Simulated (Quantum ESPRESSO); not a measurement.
## ZrO2 (Cubic zirconia): electronic free energy of the static lattice less the lowest against volume, fitted and tested on a withheld row

The database entry behind the starting cell differs from later determinations by our own check (about 0.5 % short), so it need not match the best structure at ambient conditions.

System: ZrO2 (Cubic zirconia), 1 Zr and 2 O in the cell, space group Fm-3m. From the study “ZrO2 (Cubic zirconia): a worked LO-TO splitting”.

Method: DFT PBE, scalar-relativistic, plane waves, PseudoDojo norm-conserving pseudopotentials (Quantum ESPRESSO 7.5). Settings shared by all rows: cutoff 92 Ry, 8×8×8 k-mesh, fixed occupations, SCF threshold 1.00e-12 Ry.

Each row is one run; the cell is scaled evenly and the fractional positions agree within 0.0002.

The table, with one value held back (times on 4 MPI ranks of Intel Xeon Platinum 8375C at 2.90GHz (Ice Lake), shared host):

```csv
volume (Å³/atom),electronic free energy of the static lattice less the lowest (meV/atom),time
10.471,32.98,15 s
10.805,?,12 s
11.139,0.00,11 s
11.474,7.01,13 s
11.808,26.71,15 s
```

Fit the rows given and predict the electronic free energy of the static lattice less the lowest at volume = 10.805 Å³/atom.

**Law.** Energy against volume follows the Birch–Murnaghan form, which is a polynomial in the Eulerian strain: second order (which fixes B′ at 4), a parabola in t = (V/11.139)^(−2/3) − 1. In symbols, E = c0 + c1 t + c2 t², with electronic free energy of the static lattice less the lowest in meV/atom.

**Fit.** Least squares on 4 rows gives c0 = 0.01343, c1 = 4.9376 and c2 = 18490.

```csv
volume (Å³/atom),t,computed,fit,computed − fit
10.471,0.04209,32.98,32.978,0.002
11.139,0,0.00,0.013,-0.013
11.474,-0.01956,7.01,6.991,0.019
11.808,-0.038137,26.71,26.717,-0.007
```

The slope vanishes at t = -1.33e-4, so the minimum lies at V = 11.139 × (1 + t)^(−3/2) = 11.14 Å³/atom. There B = V d²E/dV² = (4/9)(1 + t)² (d²E/dt²) / V = 236 GPa.

**Prediction.** At volume = 10.805 Å³/atom, t = 0.020503, so the law predicts 7.887 meV/atom. The computed value is 7.82 meV/atom, 0.067 below the prediction. The row lies between fitted rows, so this is an interpolation.

[Host names and launcher messages were left out of these logs when they were recorded.]

[Logs are printed without paths, hosts, clocks, repeated set-up lines and the standing remarks that a program may print on its own settings, such as how far it seeks lower states.]

[Hosts, paths, dates, database ids (printed as entryN), source tags and the programs' standing remarks are cut or masked in the printed files.]
